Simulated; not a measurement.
# From LDA to G0W0: SiO2 (Ima2), part 2 of 2

Aim: the quasiparticle gap of SiO2 (Ima2), starting from LDA.

LDA, then G0W0 on it, plane waves, PAW. Known limits of the many-body steps: finite bands, screening cutoff and k mesh; no spin-orbit coupling in G0W0.

So far. Step 2 (Bands along the symmetry lines): Over mesh and path the gap is 5.628 eV, from k = (0.000, -0.500, 0.500) to k = Γ. The least direct gap found is 5.912 eV, at k = Γ.

In doubt: masses and optical values from hybrid runs of this build are listed as unsure (in some of the runs), which bears on the screening that GW takes from such a start.

## Step 3: One-shot GW

G0W0 replaces the xc potential by a self-energy built once from the orbitals of the start. Levels are corrected in the window of bands that the input names, at points of the mesh.

This step: G0W0 on LDA, plane waves, PAW; PAW set soft_1.

File input.yaml:

```yaml
crystal:
  lattice:
    - [-5.1085, 3.97895, 2.47825]
    - [5.1085, -3.97895, 2.47825]
    - [5.1085, 3.97895, -2.47825]
  atoms:
    - { symbol: Si, position: [0.8566, 0.60183, 0.45843] }
    - { symbol: Si, position: [0.1434, 0.39817, 0.54157] }
    - { symbol: Si, position: [0.8566, 0.89817, 0.75477] }
    - { symbol: Si, position: [0.1434, 0.10183, 0.24523] }
    - { symbol: O, position: [0.87536, 0.7641, 0.26992] }
    - { symbol: O, position: [0.49418, 0.60544, 0.73008] }
    - { symbol: O, position: [0.87536, 0.10544, 0.61126] }
    - { symbol: O, position: [0.49418, 0.2641, 0.38874] }
    - { symbol: O, position: [0.9661, 0.79157, 0.67453] }
    - { symbol: O, position: [0.11704, 0.29157, 0.32547] }
    - { symbol: O, position: [0.09431, 0.59431, 0.5] }
    - { symbol: O, position: [0.09431, 0.09431, 0.0] }
kpoints:
  mp_grid: { grid: [4, 4, 4] }
hamiltonian:
  xc: lda
  pseudopotentials: { kind: paw, paw: { folder: soft_1 }, xc_functional: pbe }
scf:
  occupations: { method: fixed }
gw:
  n_empty_bands: 1014
  ecut_chi: 170.0
  qp_bands: [v4, c4]
  qp_kpoints: band_edges
  screening: { model: contour_deformation }
```

On the command line:

```sh
$ dft run input.yaml --threads 3 --pin off --max-ram 92160MiB --backend cuda --events-out ev --progress --plain --runs-dir out --devices 1 --max-vram 13GiB
```

Numbers of over 12 decimals in the logs are rounded to 6 here.

The log of the run:

```text
GPUs: using 1 of 1 available (devices: 1).
[...]
GPU FFT provider: cuFFT
GPU libraries: cuBLAS 13.8.2, cuFFT 12.4.0, cuSOLVER 12.3.4
Crystal: 12 atoms, lattice volume = 201.496 Å³
Basis set: ecut = 420 eV, 3965 PW (Γ)
Bands: 44, of which v1, the nominal top of the filled ones, is band 32 counted from 1 (31 counted from 0)
Symmetry: 4 space group operations
[...]
k-points: 18 of 64 (time reversal used)
[...]
GPU buffer pool allocated for 110592 grid points (all kernels)
[...]
SCF iter   1: F=—  HF=-6896.831460 eV  |F-HF|=—  |Δ(HF+E_count)|=         —  Δρ=1.08e-1  dr2=2.11e1  ethr=3.10e-3  ⟨swp⟩=4.9  Hψ=3246  notcnv=0  defer=148
[...]
SCF iter  10: F=-6890.542976 eV  HF=-6890.542976 eV  |F-HF|=8.23e-9  |Δ(HF+E_count)|=   1.98e-8  Δρ=3.17e-6  dr2=1.64e-8  ethr=1.56e-10  ⟨swp⟩=4.1  Hψ=2402  notcnv=0
SCF 1 converged in 10 iterations: F = -6890.542976 eV  dr2 = 1.64e-8
[...]
NSCF: frozen V_eff on 18 k-points
the band table was solved once the SCF had ended and its energy, with any forces and stress, was formed, with the checks that follow a solve (3606 applications of the Hamiltonian). They found nothing against the state; the energy, forces and stress were not computed again (output.eigenvalues in the input reference)
[...]
G₀W₀ screening: q 1/18
[... further progress lines ...]
[...]
SCF converged after 10 iterations
Free energy (F): -6890.542976 eV
[...]
Internal energy: -6890.542976 eV  (E = F + TS)
E sigma→0 (E₀):  -6890.542976 eV
Fermi energy:    -0.399585 eV
[...]
--- Band table (eV; the first three rows and the last of 18) ---
  k-point 0: bands = [... 28 lower, -1.2637, -1.1095, -0.8448, -0.6832, 5.2285, 8.6747, 8.6933, 8.7502, ... 8 higher]
  k-point 1: bands = [... 28 lower, -1.2822, -1.0408, -0.8134, -0.6249, 5.5983, 7.8210, 8.6565, 8.7221, ... 8 higher]
  k-point 2: bands = [... 28 lower, -1.1184, -1.1121, -0.7222, -0.5875, 6.2869, 6.9121, 8.5869, 8.6902, ... 8 higher]
  k-point 17: bands = [... 28 lower, -1.3955, -0.9810, -0.5105, -0.4875, 7.0862, 7.1689, 7.8616, 8.0395, ... 8 higher]
--- G₀W₀: contour deformation, 6 samples at zero and on the imaginary axis and 2 off it, 64 q-points, 1014 empty bands' worth ---
  eigenvalues of the whole cell's RPA ε∞ on this k-mesh (on a slab, of 1 + 4πα/V) = 1.9647, 2.0246, 2.0597; static W/v taken at q = 0 is 0.494345
  gw.qp_kpoints: band_edges: 18 of 18 stored k-points solved, in 1 pass; an edge of the gap read off the rows below is read off those points alone
    ik  band        ε_KS         Σx   Σc(E_QP)       V_xc       Z   E_QP_lin       E_QP  E_QP is
     0    29     -1.2637   -26.0569     3.9965   -20.0979  0.8000    -3.2628    -3.2262  root
     0    30     -1.1095   -26.0577     3.9086   -20.2117  0.8025    -3.0811    -3.0467  root
     0    31     -0.8448   -26.5283     3.9109   -20.7179  0.8027    -2.7762    -2.7442  root
     0    32     -0.6832   -26.2659     3.8971   -20.4691  0.8027    -2.6151    -2.5827  root
     0    33      5.2285    -6.2643    -3.0029   -10.7038  0.8776     6.6755     6.6651  root
     0    34      8.6747    -5.4006    -3.4480   -10.5791  0.8642    10.4246    10.4052  root
     0    35      8.6933    -5.8934    -3.3042   -10.8336  0.8755    10.3455    10.3292  root
     0    36      8.7502    -8.7380    -3.9135   -14.7399  0.8501    10.8695    10.8385  root
     1    29     -1.2822   -26.0168     3.9725   -20.0810  0.8007    -3.2819    -3.2455  root
     1    30     -1.0408   -26.3396     3.9201   -20.5014  0.8021    -2.9922    -2.9589  root
     1    31     -0.8134   -26.3972     3.8949   -20.5964  0.8030    -2.7515    -2.7192  root
     1    32     -0.6249   -26.3349     3.8931   -20.5482  0.8030    -2.5503    -2.5184  root
     1    33      5.5983    -6.5474    -3.0362   -11.0668  0.8748     7.0928     7.0814  root
     1    34      7.8210    -6.2222    -3.0613   -10.8439  0.8710     9.3959     9.3814  root
     1    35      8.6565    -7.2252    -4.0132   -13.2952  0.8565    10.7420    10.7133  root
     1    36      8.7221    -6.3744    -3.6802   -11.9457  0.8607    10.6368    10.6132  root
     2    29     -1.1184   -26.2945     3.9489   -20.4116  0.8017    -3.0866    -3.0523  root
     2    30     -1.1121   -26.2578     3.9281   -20.3935  0.8022    -3.0824    -3.0482  root
     2    31     -0.7222   -26.4380     3.8765   -20.6651  0.8034    -2.6502    -2.6185  root
     2    32     -0.5875   -26.3650     3.8881   -20.5885  0.8032    -2.5073    -2.4758  root
     2    33      6.2869    -7.6619    -3.3513   -12.7190  0.8645     8.0092     7.9927  root
     2    34      6.9121    -5.1411    -2.6357    -9.0592  0.8827     8.2032     8.1945  root
     2    35      8.5869    -7.6117    -3.8747   -13.4900  0.8557    10.6176    10.5904  root
     2    36      8.6902    -6.8872    -3.9942   -12.9390  0.8581    10.7763    10.7479  root
     3    29     -1.2849   -26.0952     3.9710   -20.1673  0.8008    -3.2778    -3.2418  root
     3    30     -1.1682   -26.1212     3.9257   -20.2550  0.8020    -3.1433    -3.1086  root
     3    31     -0.8080   -26.3332     3.8959   -20.5285  0.8029    -2.7493    -2.7167  root
     3    32     -0.5736   -26.4980     3.8969   -20.7173  0.8029    -2.4886    -2.4573  root
     3    33      5.9811    -6.5823    -3.0074   -11.0798  0.8740     7.4830     7.4712  root
     3    34      8.4239    -8.0137    -3.8046   -13.8325  0.8544    10.4652    10.4380  root
     3    35      8.5061    -6.7592    -3.6515   -12.3083  0.8581    10.4276    10.4037  root
     3    36      8.7201    -7.1049    -3.8347   -12.9237  0.8599    10.7304    10.7041  root
     4    29     -1.3309   -26.0124     3.9689   -20.0751  0.8009    -3.3359    -3.2993  root
     4    30     -1.2045   -26.2151     3.9505   -20.3196  0.8016    -3.1844    -3.1494  root
     4    31     -0.6427   -26.5116     3.8878   -20.7339  0.8032    -2.5640    -2.5325  root
     4    32     -0.5595   -26.4792     3.8921   -20.7040  0.8031    -2.4736    -2.4424  root
     4    33      6.5163    -6.8892    -3.0985   -11.5577  0.8701     8.0999     8.0863  root
     4    34      7.6967    -6.5992    -3.1640   -11.3937  0.8681     9.3431     9.3272  root
     4    35      8.4841    -7.3387    -3.7879   -13.1013  0.8557    10.4850    10.4589  root
     4    36      8.7006    -6.4820    -3.6127   -11.9485  0.8626    10.5769    10.5544  root
[...]
16    33      5.7957    -6.5913    -3.0357   -11.1209  0.8741     7.3012     7.2895  root
    16    34      8.0905    -6.7877    -3.2552   -11.7223  0.8655     9.7875     9.7699  root
    16    35      8.3614    -6.8735    -3.3046   -11.9335  0.8617    10.1367    10.1168  root
    16    36      8.6875    -6.4075    -3.9777   -12.3881  0.8578    10.7175    10.6904  root
    17    29     -1.3955   -25.8209     3.9348   -19.9142  0.8019    -3.4041    -3.3673  root
    17    30     -0.9810   -26.5749     3.9464   -20.7216  0.8017    -2.9204    -2.8877  root
    17    31     -0.5105   -26.4326     3.8876   -20.6618  0.8034    -2.4247    -2.3936  root
    17    32     -0.4875   -26.6475     3.8855   -20.8833  0.8035    -2.3967    -2.3661  root
    17    33      7.0862    -7.9279    -3.4118   -13.1166  0.8615     8.8821     8.8631  root
    17    34      7.1689    -7.0701    -3.2070   -11.9223  0.8654     8.8299     8.8141  root
    17    35      7.8616    -4.7100    -2.6857    -8.6928  0.8823     9.1681     9.1587  root
    17    36      8.0395    -7.7468    -3.4073   -12.9888  0.8588     9.8957     9.8742  root
```

Run time: 4.2 min. Hardware: 1 × NVIDIA H100 80GB HBM3 (shared by 6 runs) with 3 threads of AMD EPYC 7R13 (Zen 3), shared host; peak memory 5.3 GiB; 7.3 min of CPU time.

Numbers from this step:

```yaml
bands_summed: 1046
rpa_eps_infinity_on_this_mesh_eigenvalues: 1.965, 2.025, 2.060
plane_waves_in_the_screening_matrix: 1007
q_points_in_the_mesh: 64
g0w0_gap_over_the_corrected_points: 8.927 eV
k_of_the_valence_top: 0, -0.5, -0.5
k_of_the_conduction_bottom: 0, 0, 0
starting_gap_on_the_mesh: 5.628 eV
z_at_the_valence_top: 0.8031
z_at_the_conduction_bottom: 0.8776
least_direct_g0w0_gap_over_the_corrected_points: 9.248 eV
```

Over all 18 irreducible mesh points the G0W0 gap is 8.927 eV, from k = (0.000, -0.500, -0.500) to k = Γ. The LDA gap of this run on the mesh is 5.628 eV. The two states that bound the G0W0 gap lie that far apart at the start, so the correction of the gap is 8.927 − 5.628 = +3.299 eV. The start of this run differs from the step before in mesh (6×6×6 and 4×4×4).

Labels follow the order of the start: v1 is the top filled band, c1 the lowest empty one; levels that stay degenerate share a row, the window can cut a multiplet, doubted levels are not marked in this list, bands outside the window were not corrected, and the list may be a part of the corrected levels. The levels before and after the correction (eV, zero at the valence-band top of each column):

```
           conduction bottom  valence top
Kohn-Sham               5.63         0.00
     G0W0               8.93         0.00
```

|  | level | occupation | energy (eV) |
| --- | --- | --- | --- |
| Kohn-Sham | Γ v3 | 2 | -0.710 |
| Kohn-Sham | Γ v2 | 2 | -0.445 |
| Kohn-Sham | Γ v1 | 2 | -0.284 |
| Kohn-Sham | Γ c1 | 0 | 5.628 |
| Kohn-Sham | Γ c2 | 0 | 9.074 |
| Kohn-Sham | Γ c3 | 0 | 9.093 |
| Kohn-Sham | (0 -0.5 -0.5) v3 | 2 | -0.780 |
| Kohn-Sham | (0 -0.5 -0.5) v2 | 2 | -0.465 |
| Kohn-Sham | (0 -0.5 -0.5) v1 | 2 | 0.000 |
| Kohn-Sham | (0 -0.5 -0.5) c1 | 0 | 7.866 |
| Kohn-Sham | (0 -0.5 -0.5) c2 | 0 | 8.501 |
| Kohn-Sham | (0 -0.5 -0.5) c3 | 0 | 8.704 |
| G0W0 | Γ v3 | 2 | -0.785 |
| G0W0 | Γ v2 | 2 | -0.482 |
| G0W0 | Γ v1 | 2 | -0.321 |
| G0W0 | Γ c1 | 0 | 8.927 |
| G0W0 | Γ c2 | 0 | 12.667 |
| G0W0 | Γ c3 | 0 | 12.591 |
| G0W0 | (0 -0.5 -0.5) v3 | 2 | -0.865 |
| G0W0 | (0 -0.5 -0.5) v2 | 2 | -0.510 |
| G0W0 | (0 -0.5 -0.5) v1 | 2 | 0.000 |
| G0W0 | (0 -0.5 -0.5) c1 | 0 | 11.571 |
| G0W0 | (0 -0.5 -0.5) c2 | 0 | 12.021 |
| G0W0 | (0 -0.5 -0.5) c3 | 0 | 12.621 |

The parts of the quasiparticle energy for the two states that bound the G0W0 gap, in eV on the run's own scale (QP = start + Σx + Σc − Vxc, with Σc at the quasiparticle energy):

| edge | k | band | start | Σx | Σc | Vxc | Z | QP |
| --- | --- | --- | --- | --- | --- | --- | --- | --- |
| valence top | (0.000, -0.500, -0.500) | 32 | −0.400 | −26.774 | 3.894 | −21.018 | 0.803 | −2.262 |
| conduction bottom | Γ | 33 | 5.229 | −6.264 | −3.003 | −10.704 | 0.878 | 6.665 |

## Step 4: The runs together

Each gap is the least one over the points named; times are wall times on shared hosts, not benchmarks. A G0W0 time includes the run's own self-consistent start. Rows marked * are further runs, not shown as steps, whose inputs differ from the G0W0 step on the same start in the columns given; solver thresholds can differ too. Symmetry makes (0.000, -0.500, 0.500) and (0.000, -0.500, -0.500) one point.

| level | mesh | files, cutoff | bands summed, screening | points | gap (eV) | valence top | conduction bottom | least direct gap (eV) | time |
| --- | --- | --- | --- | --- | --- | --- | --- | --- | --- |
| LDA | 6×6×6 | soft_1 PAW, 420 eV | - | mesh and path | 5.628 | (0.000, -0.500, 0.500) | Γ | 5.912 | 18 s |
| G0W0@LDA* | 4×4×4 | soft_1 PAW, 420 eV | 198, 51 eV | all 18 irreducible mesh points | 8.601 | (0.000, -0.500, -0.500) | Γ | 8.937 | 41 s |
| G0W0@LDA* | 4×4×4 | soft_1 PAW, 420 eV | 503, 102 eV | all 18 irreducible mesh points | 8.716 | (0.000, -0.500, -0.500) | Γ | 9.048 | 66 s |
| G0W0@LDA | 4×4×4 | soft_1 PAW, 420 eV | 1046, 170 eV | all 18 irreducible mesh points | 8.927 | (0.000, -0.500, -0.500) | Γ | 9.248 | 4.2 min |
| G0W0@LDA* | 2×2×2 | soft_1 PAW, 420 eV | 503, 102 eV | all 5 irreducible mesh points | 8.754 | (0.000, -0.500, -0.500) | Γ | 9.088 | 18 s |
| G0W0@LDA* | 4×4×4 | soft_1 PAW, 420 eV | 503, 102 eV, plasmon pole | all 18 irreducible mesh points | 8.687 | (0.000, -0.500, -0.500) | Γ | 9.022 | 2.4 min |

## Step 5: What came out

```json
{
 "LDA gap over mesh and path": "5.628 eV, from k = (0.000, -0.500, 0.500) to k = Γ",
 "G0W0@LDA gap over all 18 irreducible mesh points": "8.927 eV, from k = (0.000, -0.500, -0.500) to k = Γ",
 "GW settings": "4×4×4 mesh, 1014 empty bands, screening to 170 eV, PAW set soft_1 files",
 "known limits": "finite bands, screening cutoff and k mesh; no spin-orbit coupling in G0W0"
}
```

What this shows: Over all 18 irreducible mesh points the G0W0 gap is 8.927 eV, from k = (0.000, -0.500, -0.500) to k = Γ. The LDA gap of this run on the mesh is 5.628 eV. The two states that bound the G0W0 gap lie that far apart at the start, so the correction of the gap is 8.927 − 5.628 = +3.299 eV. The valence state moves by −2.262 − (−0.400) = −1.862 eV and the conduction state by 6.665 − 5.229 = +1.436 eV, on the run's own scale; with 198 bands the edge states move by −1.431 and +1.541 eV, so the split between the edges depends on the bands and cutoff. Both edges that LDA shows over mesh and path lie at k points where levels were corrected. Levels at other points were not corrected, so a lower G0W0 gap elsewhere in the zone is not ruled out. From 198 bands and 51 eV to 1046 bands and 170 eV the gap moves by 8.927 − 8.601 = +0.326 eV (rung by rung 8.601, 8.716, 8.927 eV); bands and screening cutoff rise together, so their parts are not told apart. A line in one over the bands through the two highest rungs gives 8.927 + (8.927 − 8.716) × 503 / (1046 − 503) = 9.122 eV, and through the pair below 8.716 + (8.716 − 8.601) × 198 / (503 − 198) = 8.791 eV. The two differ by 0.331 eV, not under the 0.030 eV asked, so the law does not hold well over these rungs and the limit is not known. With the 2×2×2 mesh in place of the 4×4×4 mesh and all else as in the G0W0@LDA row with 503 bands, the gap differs by 8.754 − 8.716 = +0.038 eV, and that of the start by 5.627 − 5.628 = −0.001 eV. With the plasmon pole model in place of the contour deformation model and all else as in the G0W0@LDA row with 503 bands, the gap differs by 8.687 − 8.716 = −0.029 eV. G0W0 on other starts in this series, not shown as steps and not all at these settings: 9.373 eV on HSE06 (4×4×4, soft_1 PAW, 503 bands, 102 eV) and 9.571 eV on PBE0 (4×4×4, soft_1 PAW, 503 bands, 102 eV). The G0W0 runs are scalar-relativistic. G0W0@LDA runs of this series with other atomic data on the same mesh, not shown as steps, give 8.735 eV (hard PAW, 930 eV, 503 bands, screening to 102 eV; the table's row with the same empty bands and screening cutoff has 8.716 eV); where bands and cutoffs differ too, the part of the files is not isolated.

[Paths, hosts, dates, memory and timing lines, banners, echoed tables and standing remarks are left out of the program output.]

[Logs are printed without paths, hosts, clocks, repeated set-up lines and the standing remarks that a program may print on its own settings, such as how far it seeks lower states.]

[Runs of the session that timed out or met a known fault of the program may be left out.]

[Cells called generated may have been cut or substituted from an entry of the Crystallography Open Database or the Materials Project.]

[Hosts, paths, dates, database ids (printed as entryN), source tags and the programs' standing remarks are cut or masked in the printed files.]

[Where an RPA ε∞ is given, it is that of the G0W0 mesh and is not shown converged in it. Names of k-points follow the symmetry that the program found, which can be lower than the space group named. Band edges on a path are those of the sampled points; other points can move an edge, and change direct to indirect where valleys lie close.]

[Hybrid gaps are those of their k-mesh and are not shown converged in it.]
